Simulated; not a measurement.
# Phonon-limited resistivity of CaSn (Cmcm), part 2 of 4

Question: is the lattice of CaSn (Cmcm) stable, and if so, what are its coupling constant and resistivity?

DFT PBEsol, scalar-relativistic, plane waves, PAW.

So far. Step 2 (Relaxing cell and atoms): The largest force is now 0.0047 eV/Å and the largest stress component 0.013 GPa. Step 3 (Tight relaxation): The largest force is now 1.3e-4 eV/Å and the largest stress component 0.0028 GPa, small enough for phonons. The relaxed cell has a, b, c = 4.727, 11.443, 4.340 Å (conventional setting).

## 4. Phonons: q 2×2×2, k 4×4×4

Couplings are defined for a stable lattice alone, so phonons come first.

input.yaml

```yaml
crystal:
  lattice:
    - [2.3637293832, -5.7214213418, 0.0]
    - [2.3637293832, 5.7214213418, 0.0]
    - [0.0, 0.0, 4.3398163943]
  atoms:
    - { symbol: Ca, position: [0.1344524373, 0.8655475627, 0.25] }
    - { symbol: Ca, position: [0.8655475627, 0.1344524373, 0.75] }
    - { symbol: Sn, position: [0.4150826163, 0.5849173837, 0.25] }
    - { symbol: Sn, position: [0.5849173837, 0.4150826163, 0.75] }
kpoints:
  mp_grid: { grid: [4, 4, 4] }
hamiltonian:
  xc: pbesol
scf:
  occupations: { method: methfessel_paxton, width: 0.2 }
output:
  eigenvalues: true
phonons:
  method: dfpt
  qmesh: [2, 2, 2]
  temperatures: { t_max: 1000, t_step: 50 }
  qpath:
    path:
      - [[0.0, 0.0, 0.0], [-0.5, 0.5, 0.0], [-0.29267049, 0.70732951, 0.0]]
      - [[0.29267049, 0.29267049, 0.0], [0.0, 0.0, 0.0], [0.0, 0.0, 0.5], [0.29267049, 0.29267049, 0.5]]
      - [[-0.29267049, 0.70732951, 0.5], [-0.5, 0.5, 0.5], [-0.5, 0.5, 0.0]]
      - [[0.0, 0.0, 0.0], [0.0, 0.5, 0.0], [0.0, 0.5, 0.5], [0.0, 0.0, 0.5], [-0.5, 0.5, 0.5]]
    npoints: 10
```

Started as:

```sh
$ dft run input.yaml --threads 8 --pin off --max-ram 16384MiB --backend cpu --events-out ev --progress --plain --runs-dir out
```

Numbers of over 12 decimals in the logs are rounded to 6 here.

What it wrote:

```text
Warning: phonons: the dynamical matrix that this run interpolates holds no multipole term above the dipole-dipole one, and a site of this crystal is no centre of inversion, so its interpolated transverse optical and acoustic branches and sound speeds can stay off near Gamma, and the density of states and the thermodynamics with them. What a run solves at a wave vector of phonons.qpoints, Gamma apart, where the deck admits one, is free of this, and under fd what a larger phonons.supercell samples
[...]
Crystal: 4 atoms, lattice volume = 117.382 Å³
Basis set: ecut = 420 eV, 2283 PW (Γ), exchange–correlation on 90×90×60 points (8 copies of the dense FFT grid, shifted against one another)
Bands: 29, of which v1, the nominal top of the filled ones, is band 24 counted from 1 (23 counted from 0)
Symmetry: 8 space group operations
k-points: 21 of 64
[...]
SCF iter   1: F=—  HF=-15489.728025 eV  |F-HF|=—  |Δ(HF+E_count)|=         —  Δρ=3.01e-3  dr2=1.05e-2  ethr=1.77e-3  ⟨swp⟩=9.1  Hψ=3204  notcnv=0
[...]
SCF iter  11: F=-15489.724621 eV  HF=-15489.724621 eV  |F-HF|=1.82e-12  |Δ(HF+E_count)|=  1.09e-11  S|Δr|=    0.00e0  Δρ=2.44e-8  dr2=1.68e-12  ethr=1.00e-12  ⟨swp⟩=6.8  Hψ=2586  notcnv=0
SCF 1 converged in 11 iterations: F = -15489.724621 eV  dr2 = 1.68e-12
[...]
SCF iter   1: F=—  HF=-15489.724622 eV  |F-HF|=—  |Δ(HF+E_count)|=         —  Δρ=2.06e-7  dr2=6.29e-11  ethr=7.20e-8  ⟨swp⟩=4.5  Hψ=5259  notcnv=0
eigensolver tolerance schedule: the retry pair's looser diagonalisation over-reported the residual by 549804.97 of it (diagonalisation noise at an unbounded share of the residual, at the tolerance the schedule requests for it); recorded, not acted on — ethr = c·dr2/N_el stays at c = 1.0e-1
[...]
SCF iter   2: F=—  HF=-15489.724621 eV  |F-HF|=—  |Δ(HF+E_count)|=   1.65e-6  S|Δr|=    0.00e0  Δρ=8.46e-8  dr2=9.28e-12  ethr=1.00e-12  ⟨swp⟩=4.8  Hψ=2918  notcnv=0
SCF iter   3: F=-15489.724621 eV  HF=-15489.724621 eV  |F-HF|=5.46e-12  |Δ(HF+E_count)|=  7.28e-12  S|Δr|=    0.00e0  Δρ=5.87e-8  dr2=4.75e-12  ethr=1.00e-12  ⟨swp⟩=1.0  Hψ=1302  notcnv=0
SCF 2 converged in 3 iterations: F = -15489.724621 eV  dr2 = 4.75e-12
phonons: the bands overlap, so this run is a metal and interpolates without the dipole-dipole term. If the crystal is really an insulator or semiconductor, its LO-TO splitting is missing
NSCF: frozen V_eff on 21 k-points
WARN: eigensolver did not converge in 5 slots of this pass, the one above among them; of largest residual over every band (k=14): 1 band(s) unlocked (lowest unlocked band 28, counted from 0; max residual 1.81e-5 eV among the unlocked bands, 1.81e-5 eV over every band); of lowest unlocked band (k=1): band 28
[...]
DFPT response loops at q = (0, 0, 0) (fractional): preconditioner auto → Kerker (q_TF=auto, 2.351 Å⁻¹) (partly filled bands, converged f_vac=0.000); β = 1.00, the filter's whole step (`scf.mixing.beta` (0.50) is not read by the response loops under this deck's `scf.mixing.preconditioner`; to damp them name `kerker` or `kerker_dos`, under which they read `scf.mixing.beta`, and type it under 1.00, their step now; both keys bind the ground state too); Broyden in place of MSR1
[...]
SCF converged after 11 iterations
Stability not checked: this state was not tested for a lower state beside it, because cold or Methfessel-Paxton smearing, or corrected tetrahedra, fill the levels in a way that the test cannot read (fill_not_monotonic; see scf.lower_state_search)
Free energy (F): -15489.724621 eV
[...]
Internal energy: -15489.722918 eV  (E = F + TS)
E sigma→0 (E₀):  -15489.724195 eV
Entropy (-TS):   -0.001703 eV (-0.426 meV/atom)
Fermi energy:    8.712918 eV
[...]
--- Band table (eV; the first three rows and the last of 21) ---
  k-point 0: bands = [... 20 lower, 6.1011, 7.1974, 7.5577, 8.7917, 9.3573, 9.5656, 10.8246, 11.5908, ... 1 higher]
  k-point 1: bands = [... 20 lower, 5.8229, 6.4806, 7.3238, 8.6416, 8.9555, 9.7288, 10.3501, 10.6973, ... 1 higher]
  k-point 2: bands = [... 20 lower, 6.2695, 6.2695, 7.7774, 7.7774, 8.2808, 8.2808, 11.2309, 11.2309, ... 1 higher]
  k-point 20: bands = [... 20 lower, 5.0877, 5.0877, 7.9813, 7.9813, 9.6214, 9.6214, 11.2398, 11.2398, ... 1 higher]
--- Phonons (Γ-DFPT): 6 representative perturbations + reference (Σ response iterations 18) ---
  ASR residual: 3.641e-5 → 0.000e0 eV/Å²; symmetrization residual: 6.276e-6 eV/Å²
  ASR residual per site (eV/Å²): 1.72e-5 1.72e-5 3.64e-5 3.64e-5
  Γ frequencies (cm⁻¹): 0.00 0.00 0.00 49.42 122.13 131.03 143.45 147.18 161.92 164.47 172.77 172.81
--- Phonons (arbitrary-q DFPT): 6 irreducible q on the 2×2×2 mesh ---
  q = [0.0000, 0.0000, 0.0000] (star 1, of the zone-centre solve; hermiticity 2.13e-6, symmetrization 1.80e-13): -0.00 -0.00 0.00 49.42 122.13 131.03 143.45 147.18 161.92 164.47 172.77 172.81
  q = [0.0000, 0.0000, -0.5000] (star 1, 6 solved perturbations on 21 of 64 k-point pairs; hermiticity 1.56e-6, symmetrization 6.61e-13): 73.19 73.19 82.01 82.01 113.03 113.03 150.32 150.32 155.33 155.33 169.84 169.84
[...]
sum rule: each row above includes the acoustic sum rule's correction from the zone centre's row sums; it moved no ω² by more than (0.34 cm⁻¹)²
  mesh force constants: q→R imaginary residual 7.40e-18; ASR residual 3.641e-5 → 0.000e0 eV/Å²; symmetrization residual 5.329e-15 eV/Å²
  interpolated dispersion: 114 rows × 12 modes
  density of states and harmonic sums: on the 14×14×14 q-mesh, interpolated from the force constants of a 2×2×2 supercell (no non-analytic term)
  largest difference from the sums on the solved wave vectors: F 9.33e-2 eV, S 1.25e-4 and C_V 3.22e-5 eV/K
  zero-point energy: 0.090246 eV/cell   skipped modes (ω ≤ 0): 3   left out of the sums: 9.11e-5 of the cell's modes: C_V's classical limit lies that fraction below 3 k_B per atom; for a crystal, a wire or a layer, F and S can be off by more, and a phonons.interpolated_qmesh denser along its periods is the remedy for the sampling
```

It took 67 s on 8 threads of Arm Neoverse V1, shared host; peak memory 0.88 GiB.

In the SCF lines HF is the Harris–Foulkes energy and dr2 the Hartree energy of the density residual, in eV; the loop may stop once dr2 is under the threshold and the program's other checks hold. Hψ counts applications of the Hamiltonian.

Numbers from this step:

* zero point energy: 0.09025 eV/cell
* share of imaginary modes in the plain interpolation between solved wavevectors: 0
* highest frequency, solved or plainly interpolated: 179.3 cm⁻¹
* Debye temperature (second moment): 240 K

Solved on the 2×2×2 mesh alone; all other wavevectors are interpolated. The phonon branches at the labelled points (cm⁻¹):

```
     point  branch 1  branch 2  branch 3  branch 4  branch 9  branch 10  branch 11  branch 12
         Γ         0         0         0        49       162        164        173        173
   halfway        21        26        49        53       158        166        172        174
         Y        29        38        48        76       157        163        172        179
   halfway        53        53        59        74       158        163        168        175
        C0        58        74        81        82       155        159        162        168
jump to Σ0        58        74        81        82       155        159        162        168
   halfway        35        57        66        74       162        163        164        170
         Γ         0         0         0        49       162        164        173        173
   halfway        38        54        64        68       159        161        170        173
         Z        73        73        82        82       155        155        170        170
   halfway        71        71        74        74       157        157        176        176
        A0        62        62        71        71       167        167        177        177
jump to E0        62        62        71        71       167        167        177        177
   halfway        59        59        76        76       169        169        174        174
         T        59        59        78        78       158        158        177        177
   halfway        54        61        64        68       155        170        173        177
         Y        29        38        48        76       157        163        172        179
 jump to Γ         0         0         0        49       162        164        173        173
   halfway        35        51        61        69       160        165        166        170
         S        51        76        84        88       149        150        164        170
   halfway        60        69        77        79       159        164        170        176
         R        63        63        71        71       167        167        177        177
   halfway        69        69        76        76       161        161        175        175
         Z        73        73        82        82       155        155        170        170
   halfway        64        64        80        80       157        157        175        175
         T        59        59        78        78       158        158        177        177
```

Lowest modes at the softest wavevector of the mesh. Modes at q = (0.500, 0.500, 0.000), with each element's share of the kinetic energy:

```
mode  frequency (cm⁻¹)  Ca %  Sn %
   1              29.2    18    82
   2              37.8    20    80
   3              48.5    11    89
   4              76.4     1    99
   5             118.5    55    45
   6             138.5    19    81
```

Displacements in mode 1 (29.2 cm⁻¹), the largest set to 1, in the home cell:
```
Ca1  0.82  0.00  0.00
Ca2  0.82  0.00  0.00
Sn3 -1.00  0.00  0.00
Sn4 -1.00  0.00  0.00
```

Displacements in mode 3 (48.5 cm⁻¹), the largest set to 1, in the home cell:
```
Ca1  0.61  0.00  0.00
Ca2 -0.61  0.00  0.00
Sn3  1.00  0.00  0.00
Sn4 -1.00  0.00  0.00
```

Among the solved wavevectors the lowest mode, translations apart, is 29.2 cm⁻¹, so these are real on this k mesh.

(Continued in part 3 of 4.)

[Logs are printed without paths, hosts, clocks, repeated set-up lines and the standing remarks that a program may print on its own settings, such as how far it seeks lower states.]

[Hosts, paths, dates, database ids (printed as entryN), source tags and the programs' standing remarks are cut or masked in the printed files.]
